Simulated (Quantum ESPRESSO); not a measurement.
Computed results, one entry a study. Some values are withheld and marked by numbers in brackets.

## CdBr2 (R-3m): cell and dielectric tensors by ph.x

Symmetry: R-3m, No. 166, trigonal system. The conventional cell has a = 3.975 Å, b = 3.975 Å, c = 19.433 Å, α = 90.00°, β = 90.00°, γ = 120.00°. Nearest to Cd lie 6 Br at 2.77 Å. Nearest to Br lie 3 Cd at 2.77 Å. Farther neighbours and most contacts between anions are not listed.

```
method                                            : Quantum ESPRESSO plane-wave DFT, PBEsol, GBRV 1.5 PBEsol potentials; DFPT dielectric tensors, Born charges and zone-centre modes of the host (and 1 further level or step)
program                                           : Quantum ESPRESSO 7.5
settings of one run                               : pp set GBRV 1.5 PBEsol, k points 8x8x8 Gamma-centred, cutoff 544.228 eV, 17 bands, potential files Cd: cd_pbesol_v1.uspp.F.UPF, Br: br_pbesol_v1.4.uspp.F.UPF, valence Cd: 12.0, Br: 7.0 e, potential kinds Cd: us, Br: us, cell from relaxed with Quantum ESPRESSO at this level in an earlier run
cost                                              : 2 runs, 41 min in all on 4 MPI ranks of Intel Xeon Platinum 8259CL at 2.50GHz (Skylake/Cascade Lake), shared host (the runs of this entry)
electronic dielectric constant, mean              : [1]
static dielectric constant, mean                  : 7.65
lowest optical mode                               : 76 cm⁻¹
highest optical mode without the long-range field : 163 cm⁻¹
```

Fill in the bracketed values.

[1] electronic dielectric constant, mean (CdBr2 (R-3m)): 4.06. The electrons alone screen by 4.06 on average and the ions raise this to 7.65, so the ions give 47 % of the static constant.

[Logs are printed without paths, hosts, clocks, repeated set-up lines and the standing remarks that a program may print on its own settings, such as how far it seeks lower states.]

[Hosts, paths, dates, database ids (printed as entryN), source tags and the programs' standing remarks are cut or masked in the printed files.]
